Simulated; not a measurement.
## P_i (4-fold void) (−1) in a 54-atom cell of BP (F-43m)

Aim: the structure, spin and electronic states of P_i (4-fold void) in BP (F-43m) with charge −1. The model is a cell of 54 host atoms with 1 P put in.

Main program and level: unnamed code; plane-wave PAW DFT, r2SCAN; relaxation and single points of a defect supercell at fixed charge in a uniform background.

## Step 1: The structure

The cell holds 55 atoms: 27 B and 28 P. Cell: a = 9.623 Å, b = 9.623 Å, c = 9.623 Å, α = 60.0°, β = 60.0°, γ = 60.0°. It derives from BP (space group F-43m). Nearest the centre at fractional (0.750, 0.083, 0.750): P55 at 0.00 Å, B41 at 1.96 Å, B5 at 1.96 Å, B37 at 1.96 Å, B47 at 1.96 Å, P52 at 2.27 Å, P36 at 2.27 Å, P54 at 2.27 Å. The cell carries charge −1.

Screening for the image-charge correction: ε∞ = 9.31, ε0 = 9.42, computed on the host (DFPT, PBEsol, on the r2SCAN cell), and a cell off the functional's own equilibrium shifts the ionic part.

The cell's shortest repeat is 9.6 Å.

The run is spin-polarised, with the moment locked to 2 μB.

## Step 2: Relaxing the atoms, r2SCAN

Each atom starts 0.05 Å or so off its site in a random direction: a symmetric start keeps its symmetry, and would miss off-centre moves and Jahn–Teller distortions. Forces are taken on a 2×2×2 shifted mesh. The cell holds 1 electron more than the neutral one, with a uniform background that keeps it neutral on the whole. The moment is locked at 2 μB to get this spin state; other moments, where tried, are runs of their own.

File qm1_M2.relax/input.yaml:

```yaml
crystal:
  lattice:
    - [0.0, 6.80455623, 6.80455623]
    - [6.80455623, 0.0, 6.80455623]
    - [6.80455623, 6.80455623, 0.0]
  atoms:
    - { symbol: B, position: [0.0, 0.0, 0.0] }
    - { symbol: P, position: [0.25, 0.25, 0.25] }
    - { symbol: B, position: [0.0, 0.0, 0.33333333] }
    - { symbol: P, position: [0.25, 0.25, 0.58333333] }
    - { symbol: B, position: [0.0, 0.0, 0.66666667] }
    - { symbol: P, position: [0.25, 0.25, 0.91666667] }
    - { symbol: B, position: [0.0, 0.33333333, 0.0] }
    - { symbol: P, position: [0.25, 0.58333333, 0.25] }
    - { symbol: B, position: [0.0, 0.33333333, 0.33333333] }
    - { symbol: P, position: [0.25, 0.58333333, 0.58333333] }
    - { symbol: B, position: [0.0, 0.33333333, 0.66666667] }
    - { symbol: P, position: [0.25, 0.58333333, 0.91666667] }
    - { symbol: B, position: [0.0, 0.66666667, 0.0] }
    - { symbol: P, position: [0.25, 0.91666667, 0.25] }
    - { symbol: B, position: [0.0, 0.66666667, 0.33333333] }
    - { symbol: P, position: [0.25, 0.91666667, 0.58333333] }
    - { symbol: B, position: [0.0, 0.66666667, 0.66666667] }
    - { symbol: P, position: [0.25, 0.91666667, 0.91666667] }
    - { symbol: B, position: [0.33333333, 0.0, 0.0] }
    - { symbol: P, position: [0.58333333, 0.25, 0.25] }
    - { symbol: B, position: [0.33333333, 0.0, 0.33333333] }
    - { symbol: P, position: [0.58333333, 0.25, 0.58333333] }
    - { symbol: B, position: [0.33333333, 0.0, 0.66666667] }
    - { symbol: P, position: [0.58333333, 0.25, 0.91666667] }
    - { symbol: B, position: [0.33333333, 0.33333333, 0.0] }
    - { symbol: P, position: [0.58333333, 0.58333333, 0.25] }
    - { symbol: B, position: [0.33333333, 0.33333333, 0.33333333] }
    - { symbol: P, position: [0.58333333, 0.58333333, 0.58333333] }
    - { symbol: B, position: [0.33333333, 0.33333333, 0.66666667] }
    - { symbol: P, position: [0.58333333, 0.58333333, 0.91666667] }
    - { symbol: B, position: [0.33333333, 0.66666667, 0.0] }
    - { symbol: P, position: [0.58333333, 0.91666667, 0.25] }
    - { symbol: B, position: [0.33333333, 0.66666667, 0.33333333] }
    - { symbol: P, position: [0.58333333, 0.91666667, 0.58333333] }
    - { symbol: B, position: [0.33333333, 0.66666667, 0.66666667] }
    - { symbol: P, position: [0.58333333, 0.91666667, 0.91666667] }
    - { symbol: B, position: [0.66666667, 0.0, 0.0] }
    - { symbol: P, position: [0.91666667, 0.25, 0.25] }
    - { symbol: B, position: [0.66666667, 0.0, 0.33333333] }
    - { symbol: P, position: [0.91666667, 0.25, 0.58333333] }
    - { symbol: B, position: [0.66666667, 0.0, 0.66666667] }
    - { symbol: P, position: [0.91666667, 0.25, 0.91666667] }
    - { symbol: B, position: [0.66666667, 0.33333333, 0.0] }
    - { symbol: P, position: [0.91666667, 0.58333333, 0.25] }
    - { symbol: B, position: [0.66666667, 0.33333333, 0.33333333] }
    - { symbol: P, position: [0.91666667, 0.58333333, 0.58333333] }
    - { symbol: B, position: [0.66666667, 0.33333333, 0.66666667] }
    - { symbol: P, position: [0.91666667, 0.58333333, 0.91666667] }
    - { symbol: B, position: [0.66666667, 0.66666667, 0.0] }
    - { symbol: P, position: [0.91666667, 0.91666667, 0.25] }
    - { symbol: B, position: [0.66666667, 0.66666667, 0.33333333] }
    - { symbol: P, position: [0.91666667, 0.91666667, 0.58333333] }
    - { symbol: B, position: [0.66666667, 0.66666667, 0.66666667] }
    - { symbol: P, position: [0.91666667, 0.91666667, 0.91666667] }
    - { symbol: P, position: [0.75, 0.083333, 0.75] }
  host:
    repeats: [3, 3, 3]
    atoms:
      - { symbol: B, position: [0.0, 0.0, 0.0] }
      - { symbol: P, position: [0.75, 0.75, 0.75] }
total_charge: -1
basis:
  ecutwfc: 500
  xc_grid: 2
hamiltonian:
  xc: r2scan
  pseudopotentials: { kind: paw, paw: { folder: soft_1 } }
kpoints:
  mp_grid: { grid: [2, 2, 2], shift: [0.5, 0.5, 0.5] }
magnetization:
  spin_polarized: true
  initial_magnetization: 2
  spin_locking: { lock_magnetization: hard }
scf:
  occupations: { method: fixed }
  max_iter: 80
output:
  forces: true
  charged_corrections:
    epsilon: 9.31
    static_epsilon: 9.42
    defect_position: [0.75, 0.083333, 0.75]
relax:
  f_tol: 0.02
  max_steps: 80
  random_displacement: { amplitude: 0.05, seed: 5223 }
checkpoint:
  write: "../qm1_M2.relax.run"
  compress: false
  write_wavefunctions: true
  write_every: 100000
```

Launch:

```
dft run input.yaml --threads 4 --pin off --max-ram 7536MiB --backend cpu --events-out ev --progress --plain --runs-dir out
```

Numbers of over 12 decimals in the logs are rounded to 6 here.

The program printed:

```text
[... repeated set-up lines and file paths are left out, and long positions are rounded to six places ...]
Warning: This run holds its total moment fixed (magnetization.spin_locking.lock_magnetization: hard) and mixes its density by anderson or broyden (scf.mixing.algorithm, typed or taken by auto). [...]
Engine: dft, aarch64-unknown-linux-gnu
Pseudopotentials: kind: paw
Pseudopotential: B, paw, valence charge 3, recommended cutoff 500 eV (meta_gga), soft_1/B.paw
Pseudopotential: P, paw, valence charge 5, recommended cutoff 500 eV (meta_gga), soft_1/P.paw
Functional definition: r2SCAN
  parameter k0 = 0.174
  parameter k1 = 0.065
  parameter a1 = 4.9479
  exchange = r2scan_x(k0 = k0, k1 = k1, a1 = a1)
  correlation = r2scan_c
Crystal: 55 atoms, lattice volume = 630.129 Å³
Basis set: ecut = 500 eV, 16049 PW (Γ), exchange–correlation on 144×144×144 points (8 copies of the dense FFT grid, shifted against one another)
Bands: 167, of which v1, the nominal top of the filled ones, is band 111 counted from 1 (110 counted from 0)
Symmetry: 1 space group operations
k-points: 4 of 8 (time reversal used)
Non-local potential: B, projectors of the file, l = 0: 2, l = 1: 2, l = 2: 1
Non-local potential: P, projectors of the file, l = 0: 2, l = 1: 2, l = 2: 1
PAW form: soft (Blöchl's): semilocal exchange-correlation on the pseudo side does not see the compensation charge
PAW frozen core: B, regenerated for the run's functional (the file was generated under x = pbe(κ = 0.804, μ = 0.219515), c = pbe(β = 0.066725))
PAW frozen core: P, regenerated for the run's functional (the file was generated under x = pbe(κ = 0.804, μ = 0.219515), c = pbe(β = 0.066725))
PAW one-centre angular grid: B, 302 points (default); XC on 223 of its mesh's 2233 points in the sphere
PAW one-centre angular grid: P, 302 points (default); XC on 160 Gauss nodes
Initial density: superposition of atomic densities (chi_scale 0.1, normalization cell)
Starting moments: Σ|m| = 2 μB on 55 of 55 sites
Initial wavefunctions: pseudopotential atomic-orbital guess
Functional: x = r2scan, c = r2scan; τ floored in thin density (d = 2e-4 eV/Å³)
SCF iter   1: F=—  HF=-25494.713747 eV  |F-HF|=—  |Δ(HF+E_count)|=         —  Δρ=4.22e-2 (↑4.15e-2 ↓4.22e-2)  dr2=4.77e1  dr2_τ=1.47e0  dr2_m=2.39e-2  M=2.000 μB ∫|m|=2.000 μB  β_m=1.20  ethr=3.10e-3  ⟨swp⟩=6.6  Hψ=5026  notcnv=0  defer=411
preconditioner: auto → Resta (q_TF=auto, 2.293 Å⁻¹)  ε∞=4.5  [insulator: Δε(μ)=0.016 eV  Ē_g=11.716 eV  n_scr=136 (ndim 8)  ℏωp=22.0 eV  f_vac=0.000  ε∞_Penn≈4.5]
spin=Collinear: Resta preconditioning applied to the charge; magnetization (m = ρ↑ − ρ↓) channel mixes plain (no charge-response kernel on spin).
SCF iter   2: F=—  HF=-25488.528700 eV  |F-HF|=—  |Δ(HF+E_count)|=    6.19e0  Δρ=2.89e-2 (↑2.89e-2 ↓2.89e-2)  dr2=2.14e1  dr2_τ=4.57e-2  dr2_m=1.68e-3  M=2.000 μB ∫|m|=2.013 μB  β_m=1.20  ethr=3.10e-3  ⟨swp⟩=2.0  Hψ=2081  notcnv=0  defer=418  κ⁻¹=1.0e0(r=1)
SCF iter   3: F=—  HF=-25485.187032 eV  |F-HF|=—  |Δ(HF+E_count)|=    3.34e0  Δρ=1.02e-2 (↑1.01e-2 ↓1.02e-2)  dr2=2.38e0  dr2_τ=1.01e-2  dr2_m=4.74e-4  M=2.000 μB ∫|m|=2.080 μB  β_m=1.20  ethr=3.10e-3  ⟨swp⟩=2.1  Hψ=1874  notcnv=0  defer=422  κ⁻¹=6.6e-2(r=2)
SCF iter   4: F=—  HF=-25485.086619 eV  |F-HF|=—  |Δ(HF+E_count)|=   1.00e-1  Δρ=5.08e-3 (↑5.07e-3 ↓5.08e-3)  dr2=6.56e-1  dr2_τ=2.11e-3  dr2_m=1.51e-4  M=2.000 μB ∫|m|=2.073 μB  β_m=1.20  ethr=1.07e-3  ⟨swp⟩=3.0  Hψ=1830  notcnv=0  defer=432  κ⁻¹=6.5e-3(r=3)
SCF iter   5: F=—  HF=-25485.056139 eV  |F-HF|=—  |Δ(HF+E_count)|=   3.05e-2  Δρ=9.26e-4 (↑9.26e-4 ↓9.21e-4)  dr2=1.31e-2  dr2_τ=3.96e-4  dr2_m=1.95e-4  M=2.000 μB ∫|m|=2.042 μB  β_m=1.20  ethr=2.95e-4  ⟨swp⟩=3.0  Hψ=1905  notcnv=0  defer=432  κ⁻¹=1.1e-4(r=4)
SCF iter   6: F=—  HF=-25485.061146 eV  |F-HF|=—  |Δ(HF+E_count)|=   5.01e-3  Δρ=5.94e-4 (↑5.94e-4 ↓5.92e-4)  dr2=4.30e-3  dr2_τ=1.24e-4  dr2_m=1.98e-5  M=2.000 μB ∫|m|=2.056 μB  β_m=1.20  ethr=5.89e-6  ⟨swp⟩=3.0  Hψ=1860  notcnv=0  defer=432  κ⁻¹=5.3e-5(r=5)
SCF iter   7: F=—  HF=-25485.062996 eV  |F-HF|=—  |Δ(HF+E_count)|=   1.85e-3  Δρ=2.50e-4 (↑2.46e-4 ↓2.50e-4)  dr2=7.88e-4  dr2_τ=1.85e-5  dr2_m=1.24e-5  M=2.000 μB ∫|m|=2.060 μB  β_m=1.20  ethr=1.94e-6  ⟨swp⟩=2.5  Hψ=2206  notcnv=0  defer=432  κ⁻¹=1.8e-5(r=6)
SCF iter   8: F=—  HF=-25485.063599 eV  |F-HF|=—  |Δ(HF+E_count)|=   6.03e-4  Δρ=6.29e-5 (↑6.26e-5 ↓6.29e-5)  dr2=6.95e-5  dr2_τ=6.40e-7  dr2_m=2.09e-6  M=2.000 μB ∫|m|=2.055 μB  β_m=1.20  ethr=3.55e-7  ⟨swp⟩=2.0  Hψ=1880  notcnv=0  defer=432  κ⁻¹=3.6e-6(r=7)
SCF iter   9: F=—  HF=-25485.063637 eV  |F-HF|=—  |Δ(HF+E_count)|=   3.84e-5  Δρ=2.29e-5 (↑2.27e-5 ↓2.29e-5)  dr2=1.05e-5  dr2_τ=2.36e-7  dr2_m=2.90e-7  M=2.000 μB ∫|m|=2.055 μB  β_m=1.20  ethr=3.13e-8  ⟨swp⟩=3.0  Hψ=1853  notcnv=0  defer=432  κ⁻¹=5.3e-7(r=8)
SCF iter  10: F=—  HF=-25485.063635 eV  |F-HF|=—  |Δ(HF+E_count)|=   2.39e-6  Δρ=9.92e-6 (↑9.76e-6 ↓9.92e-6)  dr2=1.55e-6  dr2_τ=1.09e-7  dr2_m=5.98e-8  M=2.000 μB ∫|m|=2.055 μB  β_m=1.20  ethr=4.50e-9  ⟨swp⟩=5.0  Hψ=3822  notcnv=0  κ⁻¹=1.2e-7(r=8)
SCF iter  11: F=-25485.063633 eV  HF=-25485.063633 eV  |F-HF|=3.93e-7  |Δ(HF+E_count)|=   1.67e-6  Δρ=4.65e-6 (↑4.56e-6 ↓4.65e-6)  dr2=3.39e-7  dr2_τ=2.83e-8  dr2_m=7.08e-9  M=2.000 μB ∫|m|=2.055 μB  ethr=7.00e-10  ⟨swp⟩=4.0  Hψ=3172  notcnv=0
SCF 1 converged in 11 iterations: F = -25485.063633 eV  dr2 = 3.39e-7
  greatest PAW one-centre occupation: 0.848 electrons in one spin orbital (limit 2), on the P atom at site 54 (counted from 0), in its partial waves of l = 0
relax step   1: F+E_penalty+E_count = -25485.06363282 eV  Δ(F+E_penalty+E_count) = +0.000e0 eV  max|allowed force component| = 3.102e0 eV/Å  Δτ_max = 0.0000 Å  (11 SCF iters, dr2 threshold 1.00e-5 eV, accepted)
[... the SCF cycles and remarks between the steps are left out from here to the last step ...]
relax step   2: F+E_penalty+E_count = -25486.61449091 eV  Δ(F+E_penalty+E_count) = -1.551e0 eV  max|allowed force component| = 1.808e0 eV/Å  Δτ_max = 0.0798 Å  (8 SCF iters, dr2 threshold 1.00e-4 eV, accepted)
relax step   3: F+E_penalty+E_count = -25487.48402059 eV  Δ(F+E_penalty+E_count) = -8.695e-1 eV  max|allowed force component| = 1.247e0 eV/Å  Δτ_max = 0.2000 Å  (8 SCF iters, dr2 threshold 1.00e-4 eV, accepted)
relax step   4: F+E_penalty+E_count = -25487.83750635 eV  Δ(F+E_penalty+E_count) = -3.535e-1 eV  max|allowed force component| = 1.384e0 eV/Å  Δτ_max = 0.2000 Å  (8 SCF iters, dr2 threshold 1.00e-4 eV, accepted)
[...]
SCF iter   4: F=—  HF=-25490.155980 eV  |F-HF|=—  |Δ(HF+E_count)|=   2.84e-5  Δρ=5.43e-5 (↑5.24e-5 ↓5.43e-5)  dr2=4.25e-5  dr2_τ=2.08e-7  dr2_m=1.04e-6  M=2.000 μB ∫|m|=2.048 μB  β_m=1.20  ethr=1.37e-7  ⟨swp⟩=2.5  Hψ=1730  notcnv=0  defer=432  κ⁻¹=1.5e-2(r=3)
SCF iter   5: F=—  HF=-25490.155792 eV  |F-HF|=—  |Δ(HF+E_count)|=   1.87e-4  Δρ=2.29e-5 (↑2.29e-5 ↓2.11e-5)  dr2=7.46e-6  dr2_τ=5.53e-8  dr2_m=1.73e-7  M=2.000 μB ∫|m|=2.048 μB  β_m=1.20  ethr=1.92e-8  ⟨swp⟩=2.9  Hψ=1997  notcnv=0  defer=431  κ⁻¹=4.9e-3(r=4)
SCF iter   6: F=—  HF=-25490.155795 eV  |F-HF|=—  |Δ(HF+E_count)|=   2.83e-6  Δρ=9.30e-6 (↑8.94e-6 ↓9.30e-6)  dr2=1.44e-6  dr2_τ=6.91e-9  dr2_m=5.47e-8  M=2.000 μB ∫|m|=2.048 μB  β_m=1.20  ethr=3.36e-9  ⟨swp⟩=2.0  Hψ=1805  notcnv=0  defer=431  κ⁻¹=7.9e-4(r=5)
SCF iter   7: F=—  HF=-25490.155796 eV  |F-HF|=—  |Δ(HF+E_count)|=   8.72e-7  Δρ=4.14e-6 (↑3.82e-6 ↓4.14e-6)  dr2=3.35e-7  dr2_τ=1.54e-9  dr2_m=4.38e-9  M=2.000 μB ∫|m|=2.048 μB  β_m=1.20  ethr=6.51e-10  ⟨swp⟩=3.0  Hψ=1850  notcnv=0  defer=431  κ⁻¹=1.2e-4(r=6)
SCF iter   8: F=—  HF=-25490.155796 eV  |F-HF|=—  |Δ(HF+E_count)|=   1.51e-7  Δρ=1.70e-6 (↑1.70e-6 ↓1.70e-6)  dr2=5.41e-8  dr2_τ=6.28e-10  dr2_m=1.35e-9  M=2.000 μB ∫|m|=2.048 μB  β_m=1.20  ethr=4.50e-11  ⟨swp⟩=5.0  Hψ=3812  notcnv=0  κ⁻¹=2.8e-5(r=7)
SCF iter   9: F=-25490.155796 eV  HF=-25490.155796 eV  |F-HF|=4.06e-9  |Δ(HF+E_count)|=   3.02e-8  Δρ=7.47e-7 (↑7.47e-7 ↓7.21e-7)  dr2=1.18e-8  dr2_τ=9.41e-11  dr2_m=1.54e-10  M=2.000 μB ∫|m|=2.048 μB  ethr=2.44e-11  ⟨swp⟩=4.2  Hψ=3336  notcnv=0
SCF 22 converged in 9 iterations: F = -25490.155796 eV  dr2 = 1.18e-8
relax step  22: F+E_penalty+E_count = -25490.15579616 eV  Δ(F+E_penalty+E_count) = -1.835e-4 eV  max|allowed force component| = 1.439e-2 eV/Å  Δτ_max = 0.0035 Å  (9 SCF iters, accepted)
NSCF: frozen V_eff on 4 k-points
the band table was solved once a step of the walk had ended and its energy, with any forces and stress, was formed, with the checks that follow a solve (7816 applications of the Hamiltonian). They found nothing against the state; [...]
iter 1 solved again at ethr=5.33e-12 eV; its pass at ethr=3.10e-3 eV (dr2=1.18e-8 eV) is discarded
SCF iter   1: F=—  HF=-25490.155796 eV  |F-HF|=—  |Δ(HF+E_count)|=         —  Δρ=7.46e-7 (↑7.46e-7 ↓7.20e-7)  dr2=1.18e-8  dr2_τ=9.42e-11  dr2_m=1.53e-10  M=2.000 μB ∫|m|=2.048 μB  β_m=1.20  ethr=5.33e-12  ⟨swp⟩=1.0  Hψ=3736  notcnv=0
SCF iter   2: F=-25490.155796 eV  HF=-25490.155796 eV  |F-HF|=3.11e-9  |Δ(HF+E_count)|=   2.93e-9  Δρ=5.50e-7 (↑5.50e-7 ↓5.42e-7)  dr2=6.47e-9  dr2_τ=3.51e-11  dr2_m=7.23e-12  M=2.000 μB ∫|m|=2.048 μB  ethr=5.33e-12  ⟨swp⟩=3.1  Hψ=2293  notcnv=0
SCF 23 converged in 2 iterations: F = -25490.155796 eV  dr2 = 6.47e-9
NSCF: frozen V_eff on 4 k-points
the band table was solved once a step of the walk had ended and its energy, with any forces and stress, was formed, with the checks that follow a solve (4906 applications of the Hamiltonian). They found nothing against the state; [...]
SCF converged after 2 iterations
Stability not checked: this state was not tested for a lower state beside it, because the mixer in use, unlike msr1, does not test its closes by its own steps (another_mixer; see scf.mixing.algorithm and scf.lower_state_search)
Magnetization: 2.0000 μB (112.0000 up, 110.0000 down)
Absolute magnetization: 2.0500 μB (∫|ρ↑−ρ↓|, with the PAW one-centre terms)
Spin contamination: 0.0074 ħ² per cell (⟨S²⟩ above its minimum at these occupations)
Per-site moments (μB) at R_I (Å): [(0.00662207, 0.808452), (0.00622667, 0.807680), (0.00407623, 0.808152), [... 52 left out ...]
Free energy (F): -25490.155796 eV
Harris-Foulkes:  -25490.155796 eV  (|F-HF|=3.11e-9)
Internal energy: -25490.155796 eV  (E = F + TS)
E sigma→0 (E₀):  -25490.155796 eV
Fermi energy:    10.782622 (↑ 11.457307, ↓ 9.734310) eV
--- Per-component energies (eV) ---
  E_band       = 589.189065
  E_kinetic    = 3384.567132
  E_local      = -1666.602752  (includes V_loc(G=0)·N_el)
  E_nonlocal   = 1088.428499
  E_hartree    = 486.481226
  E_xc         = -2832.370538
  E_vxc        = -3042.984789  (∫ρ·V_xc dr)
  E_paw        = -18000.221184  (= ΣΔE_a)
  E_vpaw       = -285.872179  (= ΣTr[D̂ρ^β])
  E_aug_tail   = 0.000007  (compensation charges beyond the density's cutoff)
  E_vtau       = 138.690761  (kinetic-family band-sum trace: ∫τ·v_τ [+ j·A + Jᵃ·Aᵃ] dr)
  E_ewald      = -7947.396662
  E_core_change = -3.041523  (= ΣΔE_core)
  E_smearing   = -0.000000  (= −TS)
  E_closure    = 0.000000  (closes the sum)
  E_deformation_potential = -16.632637  (in the stress; not in F)
  Σ components = -25490.155796   (vs F -25490.155796, Δ=0.00e0)
--- Forces (eV/Å), atoms counted from 1 ---
  atom   1  B     -0.00050636     0.00053872     0.00036154
  atom   2  P     -0.00022172    -0.00106136    -0.00348392
  [... 2 atoms left out ...]
  atom   5  B     -0.00303902     0.00500100    -0.00087840
  [... 16 atoms left out ...]
  atom  22  P     -0.00094949    -0.00031553    -0.00148653
  [... 1 atom left out ...]
  atom  24  P     -0.00482771    -0.00413230    -0.00101505
  [... 11 atoms left out ...]
  atom  36  P      0.00218349    -0.00288960    -0.00179682
  atom  37  B      0.00003294     0.00060653     0.00081650
  [... 3 atoms left out ...]
  atom  41  B      0.00444876    -0.00430861     0.00435313
  [... 5 atoms left out ...]
  atom  47  B     -0.00087511    -0.00096022     0.00315336
  [... 4 atoms left out ...]
  atom  52  P     -0.00091029     0.00265509     0.00008905
  [... 1 atom left out ...]
  atom  54  P     -0.00019354    -0.00189863     0.00185777
  atom  55  P     -0.00276749    -0.00728213    -0.01441019
  max |Σ_I F_I| component: 1.57e-3 eV/Å
--- Charged-cell corrections in eV (Makov–Payne, q = -1.000 e, ε = 9.420) ---
  F (periodic)     = -25490.155796  (uncorrected; the corrections below are reported, never added to it)
  E_corr1          = +0.257494  (monopole, q²α_M/2εL)
  F Makov-Payne    = -25489.898302  (F + E_corr1; no measured alignment; for a localised charge, not one spread in a band: unchecked)
  no potential alignment in this run, which stands beside a crystal: run the host's input off dft write-host-input, and read the two finished runs by dft place-levels (neither reads a slab, a wire or a sheet, whose cell leaves a vacuum)
--- Band table (eV; the first three rows and the last of 8) ---
  k-point 0 ↑: bands = ["-7.1030", "-6.1134", "-5.6037", "-5.2975", [... 159 left out ...] "16.5876", "16.6958", "16.8121", "16.8978"]
  k-point 1 ↑: bands = ["-6.9026", "-6.2398", "-5.9905", "-5.5655", [... 159 left out ...] "15.9394", "15.9892", "16.0411", "16.1267"]
  [... further k-points left out ...]
--- Relaxed structure (22 steps of the walk, 20 accepted, 0 SCFs on fresh bases) ---
  F+E_penalty+E_count = -25490.15579616 eV   max|allowed force component| = 1.439e-2 eV/Å
  atoms:
    - { symbol: B, position: [0.002500, -0.002719, 0.004870] }
    - { symbol: P, position: [0.249189, 0.247549, 0.253199] }
    [... 2 atoms left out ...]
    - { symbol: B, position: [0.007045, -0.006385, 0.673727] }
    [... 16 atoms left out ...]
    - { symbol: P, position: [0.519761, 0.276219, 0.525282] }
    [... 1 atom left out ...]
    - { symbol: P, position: [0.585536, 0.245391, 0.926238] }
    [... 11 atoms left out ...]
    - { symbol: P, position: [0.586527, 0.908035, 0.927846] }
    - { symbol: B, position: [0.669978, -0.004928, 0.007640] }
    [... 3 atoms left out ...]
    - { symbol: B, position: [0.685820, -0.033672, 0.689123] }
    [... 5 atoms left out ...]
    - { symbol: B, position: [0.680769, 0.332951, 0.688345] }
    [... 4 atoms left out ...]
    - { symbol: P, position: [0.930039, 0.898996, 0.591139] }
    [... 1 atom left out ...]
    - { symbol: P, position: [0.920159, 0.912060, 0.922583] }
    - { symbol: P, position: [0.713997, 0.181096, 0.601922] }
```

Wall time 23 min (4 threads of Arm Neoverse V1, shared host); peak memory 3.6 GiB; 89 min of CPU time.

Step by step:

```tsv
step	energy less that of the first step (eV)	largest force component (eV/Å)
1	0.0000	3.1025
2	-1.5509	1.8084
3	-2.4204	1.2467
4	-2.7739	1.3835
5	-3.2733	1.5828
6	-3.8421	1.3276
7	-4.3785	0.9374
8	-4.6505	0.9463
9	-4.8299	0.8278
10	-4.9626	0.4825
11	-4.9890	0.5930
12	-4.9973	0.5165
13	-5.0251	0.4740
14	-5.0633	0.2370
15	-5.0693	0.2999
16	-5.0853	0.1900
17	-4.9585	0.9935
18	-5.0865	0.4897
19	-5.0920	0.0311
20	-5.0920	0.0308
21	-5.0895	0.0843
22	-5.0922	0.0144
```

Relaxation steps 17, 21 were tried and not accepted.

The atoms that moved most (Å, from the sites as typed, ahead of the random displacement, the mean shift of all atoms taken out):

```tsv
atom	dx	dy	dz	length
P55	-0.341	-1.255	0.423	1.367
P22	-0.215	-0.830	-0.251	0.893
B41	-0.075	0.281	-0.096	0.306
B47	0.146	0.242	0.096	0.298
B45	-0.115	-0.249	0.090	0.288
B29	0.128	-0.123	-0.107	0.207
P52	-0.066	0.142	-0.026	0.159
P40	0.038	0.128	0.069	0.151
```

The largest force component ends at 0.0144 eV/Å, within the tolerance of 0.02 eV/Å. The energy fell by 5.09 eV, counted from the randomly displaced start.

Neighbours of P55 at the end:

```tsv
atom	distance (Å)
B47	1.847
B41	1.910
P22	1.967
P40	2.392
P52	2.475
B45	2.685
B5	2.702
P38	2.772
```

Among the bonds that opened: P22–B47 1.96 to 3.05 Å.

Among the atoms that came to bonding distance: P22–P55 1.97 Å (from 2.27).

[end of part 1 of 2]

[Logs are printed without paths, hosts, clocks, repeated set-up lines and the standing remarks that a program may print on its own settings, such as how far it seeks lower states.]

[Hosts, paths, dates, database ids (printed as entryN), source tags and the programs' standing remarks are cut or masked in the printed files.]

[A defect's name tells the site on which it was built; relaxed atoms can leave that site.]

[For some hosts the program warned that the k-mesh of the response run may be too coarse for force constants and the static dielectric constant; such warnings are not shown here.]
